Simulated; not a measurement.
# Optical spectrum of ZrBr (model structure), level by level, part 2 of 2

Settings are changed, step by step, from a base run on ZrBr (model structure). The structure is a model built here, which may or may not match a known phase.

DFT, PBE, plane-wave PAW, default files, scalar-relativistic, independent-particle optical response without local fields.

So far. Step 4 (Functional PBEsol): The strongest peak goes from 2.71 to 2.70 eV, at about the same cost. Step 5 (Biaxial strain, x +4.0 %, y +4.0 %): The strongest peak goes from 2.71 to 2.44 eV, at about the same cost.

## (7) Functional LDA

Another local or semilocal functional on the same cell shows how much of the result is the choice of functional.

This step: DFT, LDA, plane-wave PAW, default files, scalar-relativistic, independent-particle optical response without local fields.

input.yaml

```yaml
crystal:
  lattice:
    - [3.5343479109, 0.0, 0.0]
    - [1.7671739554, 3.0608350766, 0.0]
    - [0.0, 0.0, 21.13]
  atoms:
    - { symbol: Zr, position: [0.3333333333, 0.3333333333, 0.5554648282] }
    - { symbol: Zr, position: [0.6666666667, 0.6666666667, 0.4445351718] }
    - { symbol: Br, position: [0.0, 0.0, 0.3550269896] }
    - { symbol: Br, position: [0.0, 0.0, 0.6449730104] }
kpoints:
  mp_grid: { grid: [11, 11, 1] }
scf:
  occupations: { method: fermi_dirac, width: 0.05 }
hamiltonian:
  xc: lda
  pseudopotentials: { kind: paw }
output:
  optics:
    e_range: [0, 15]
    de: 0.05
    sigma: 0.1
    drude_damping: 0.05
    nscf_kmesh: { grid: [21, 21, 1] }
    bands: { spectra_wanted_up_to: 15 }
```

Started as:

```console
$ dft run input.yaml --threads 4 --pin off --max-ram 8192MiB --backend cpu --events-out ev --progress --plain --runs-dir out
```

Numbers of over 12 decimals in the logs are rounded to 6 here.

The program printed:

```text
[...]
Crystal: 4 atoms, lattice volume = 228.586 Å³
Basis set: ecut = 420 eV, 4445 PW (Γ)
Bands: 23, of which v1, the nominal top of the filled ones, is band 19 counted from 1 (18 counted from 0)
[...]
k-points: 16 of 121
[...]
SCF 1 converged in 11 iterations: F = -13546.660036 eV  dr2 = 2.77e-13
[...]
SCF converged after 11 iterations
Free energy (F): -13546.660036 eV
[...]
Fermi energy:    2.220955 eV
[...]
(head of the table of spectra)
# intraband_term = drude
# n_periodic_directions = 2
[...]
# eps1_interband_at_0_completed(xx yy zz) = 22.247381 22.247381 5.679123
# k_sum = mesh_cells
# eps2_relative_error = 0.0005
# drude_weight_relative_error = 0.0101
# eps1_interband_at_0_relative_error = 0.0037
# f_sum_interband_n_eff(xx yy zz) = 32.977161 32.977161 33.197927
# f_sum_interband_n_eff_momentum_only(xx yy zz) = 31.293605 31.293605 31.460056
# fermi_ev = 2.234141
# fermi_mp_grid = 21 21 1
# fermi_mp_shift = 0 0 0
# occupation_method = fermi_dirac
# smearing_width_ev = 5e-2
# drude_damping_ev = 5e-2
[...]
# drude_plasma_energy_ev(xx yy zz) = 0.667076 0.667076 0.000000
# f_sum_intraband_n_eff(xx yy zz) = 0.073771 0.073771 0.000000
# f_sum_n_eff(xx yy zz) = 33.050932 33.050932 33.197927 of n_electrons = 38.000000
```

Run time: 41 s. Hardware: 4 threads of Intel Xeon Platinum 8559C (Emerald Rapids), shared host; peak memory 2.1 GiB; 2.6 min of CPU time.

Read-outs, printed or worked out from the files:

```
strongest absorbance peak                           : 2.662 eV
peak absorbance                                     : 26.09 %
bands summed                                        : 87
spectra valid up to                                 : 21.92 eV
program's estimate of the k-sum error in Im epsilon : 0.05 %
electrons in the f-sum                              : 33.05
```

The absorbance of the free sheet has structure finer than the step of the table below, so its rows give means over 0.5 eV, whole bins alone (the curve runs from 0.3 to 15 eV). Peaks (eV: height): base run 2.70: 26.1, 4.40: 20.2, 5.15: 16.2, 6.00: 15.6, 8.90: 17.3, 10.30: 17.3, 11.55: 15.6; functional LDA 2.65: 26.0, 4.35: 20.6, 5.05: 16.7, 8.80: 17.7, 9.80: 16.6, 10.20: 16.8, 11.50: 16.5.

The runs together. The absorbance of the free sheet by photon energy; means over each step:

```tsv
photon energy (eV)	base run (%)	functional LDA (%)
1.0	3.70	3.81
1.5	5.10	5.28
2.0	7.07	7.35
2.5	15.8	17.0
3.0	11.9	10.8
3.5	6.25	6.43
4.0	7.88	8.81
4.5	17.3	17.6
5.0	14.3	14.8
5.5	11.7	11.7
6.0	13.2	13.6
6.5	12.4	13.1
7.0	11.0	10.7
7.5	9.18	9.33
8.0	11.0	10.9
8.5	11.4	12.7
9.0	15.5	15.0
9.5	14.5	14.3
10.0	14.5	15.3
10.5	16.4	15.7
11.0	13.9	13.1
11.5	14.4	14.4
12.0	13.1	12.6
12.5	12.3	12.2
13.0	14.2	13.5
13.5	12.6	12.0
14.0	9.68	9.30
14.5	7.28	7.01
```

The strongest peak goes from 2.71 to 2.66 eV, at about the same cost.

## (8) Open boundary along the normal

A sheet's results per area should not hang on the cell's height; this step tests that.

This step: DFT, PBE, plane-wave PAW, default files, scalar-relativistic, independent-particle optical response without local fields.

Changes to input.yaml since step 7:

```diff
@@ -10,2 +10,3 @@
     - { symbol: Br, position: [0.0, 0.0, 0.6449730104] }
+  periodic: [true, true, false]
 kpoints:
@@ -15,3 +16,3 @@
 hamiltonian:
-  xc: lda
+  xc: pbe
   pseudopotentials: { kind: paw }
```

The program printed:

```text
[...]
Crystal: 4 atoms, lattice volume = 390.025 Å³
Basis set: ecut = 420 eV, 7543 PW (Γ)
Bands: 23, of which v1, the nominal top of the filled ones, is band 19 counted from 1 (18 counted from 0)
[...]
k-points: 16 of 121
[...]
SCF 1 converged in 10 iterations: F = -13938.095053 eV  dr2 = 1.35e-12
[...]
SCF converged after 10 iterations
Free energy (F): -13938.095053 eV
[...]
Fermi energy:    -3.554053 eV
[...]
(head of the table of spectra)
# intraband_term = drude
# n_periodic_directions = 2
[...]
# eps1_interband_at_0_completed(xx yy zz) = 13.565048 13.565048 3.691737
# k_sum = mesh_cells
# eps2_relative_error = 0.0005
# drude_weight_relative_error = 0.0099
# eps1_interband_at_0_relative_error = 0.0037
# f_sum_interband_n_eff(xx yy zz) = 33.258466 33.258466 33.447418
# f_sum_interband_n_eff_momentum_only(xx yy zz) = 31.503037 31.503037 31.631321
# fermi_ev = -3.541521
# fermi_mp_grid = 21 21 1
# fermi_mp_shift = 0 0 0
# occupation_method = fermi_dirac
# smearing_width_ev = 5e-2
# drude_damping_ev = 5e-2
[...]
# drude_plasma_energy_ev(xx yy zz) = 0.490835 0.490835 0.000000
# f_sum_intraband_n_eff(xx yy zz) = 0.068147 0.068147 0.000000
# f_sum_n_eff(xx yy zz) = 33.326613 33.326613 33.447418 of n_electrons = 38.000000
```

Elapsed: 91 s, on 4 threads; peak memory 2.5 GiB.

Read-outs, printed or worked out from the files:

* strongest absorbance peak: 2.709 eV
* peak absorbance: 26.14 %
* bands summed: 116
* spectra valid up to: 23.03 eV
* electrons in the f-sum: 33.33

The absorbance of the free sheet has structure finer than the step of the table below, so its rows give means over 0.25 eV, whole bins alone (the curve runs from 0.3 to 15 eV). Peaks (eV: height): base run 2.700: 26.1, 4.400: 20.2, 5.150: 16.2, 6.000: 15.6, 8.900: 17.3, 10.300: 17.3, 11.550: 15.6; open boundary along the normal 2.700: 26.1, 4.400: 20.2, 5.150: 16.2, 6.000: 15.7, 8.900: 17.5, 10.350: 17.7, 11.650: 16.2.

The runs together. Absorbance of the free sheet against photon energy; means over each step:

```tsv
photon energy (eV)	base run (%)	open boundary along the normal (%)
0.50	3.51	3.51
0.75	3.74	3.74
1.00	3.62	3.62
1.25	4.19	4.19
1.50	5.19	5.19
1.75	5.53	5.53
2.00	6.71	6.71
2.25	10.1	10.1
2.50	14.0	14.0
2.75	22.1	22.1
3.00	10.5	10.5
3.25	6.46	6.46
3.50	5.83	5.83
3.75	7.16	7.16
4.00	7.27	7.27
4.25	12.8	12.8
4.50	18.7	18.7
4.75	14.5	14.5
5.00	14.2	14.2
5.25	14.7	14.7
5.50	11.5	11.5
5.75	10.7	10.7
6.00	14.5	14.5
6.25	11.9	12.0
6.50	12.4	12.4
6.75	12.8	12.8
7.00	11.2	11.0
7.25	8.30	8.53
7.50	9.16	9.00
7.75	10.9	10.9
8.00	11.2	11.1
8.25	10.4	10.5
8.50	11.0	10.8
8.75	14.9	14.8
9.00	15.8	16.2
9.25	14.0	14.3
9.50	14.6	14.4
9.75	14.7	13.7
10.00	13.9	14.5
10.25	16.3	16.3
10.50	16.5	16.9
10.75	15.6	15.5
11.00	13.7	13.7
11.25	12.7	12.3
11.50	15.0	14.5
11.75	13.8	14.6
12.00	13.0	12.4
12.25	13.0	13.3
12.50	11.5	12.5
12.75	13.9	13.7
13.00	14.0	13.6
13.25	14.1	13.2
13.50	12.6	13.0
13.75	11.0	11.4
14.00	9.76	10.4
14.25	8.44	8.17
14.50	7.30	6.92
14.75	6.59	6.64
```

The strongest peak stays at 2.71 eV, at 2.1 times the base run's time.

## (9) Cost and result

Missteps, static runs and runs along another axis are left out of this table.

Times are for 4 threads of Intel Xeon Platinum 8559C (Emerald Rapids), shared host. The series side by side:

```tsv
no.	run	strongest absorbance peak (eV)	time	memory (GiB)
1	spectrum	2.709	44 s	2.2
2	functional PBEsol	2.699	43 s	2.1
3	biaxial strain, x +4.0 %, y +4.0 %	2.443	48 s	2.3
4	functional LDA	2.662	41 s	2.1
5	open boundary along the normal	2.709	91 s	2.5
```

## (10) Summary of results

| Item | Value |
| --- | --- |
| strongest absorbance peak | 2.71 eV |
| peak absorbance | 26.1 % |

In words: In the base run the highest peak of the absorbance, the carriers’ rise at the lowest energies apart, is 26.1 % of normally incident light, at 2.71 eV (E ∥ x, up to 15 eV). The carriers' damping of 0.05 eV is typed, not computed; it shapes the response at the lowest energies. The run has no spin polarisation; magnetic order or correlation, untested here, could change the spectrum. In the base run the cell is 21.1 Å high, and the in-plane polarisability is (ε − 1) times that height over 4π; a run in another cell uses its own height. Bands touch or overlap by little at this level, so the carriers are few and their weight hangs on smearing, mesh and functional. The Fermi-Dirac width of 0.05 eV acts as an electron temperature of 580 K in the carriers' term.

[Logs are printed without paths, hosts, clocks, repeated set-up lines and the standing remarks that a program may print on its own settings, such as how far it seeks lower states.]

[Hosts, paths, dates, database ids (printed as entryN), source tags and the programs' standing remarks are cut or masked in the printed files.]
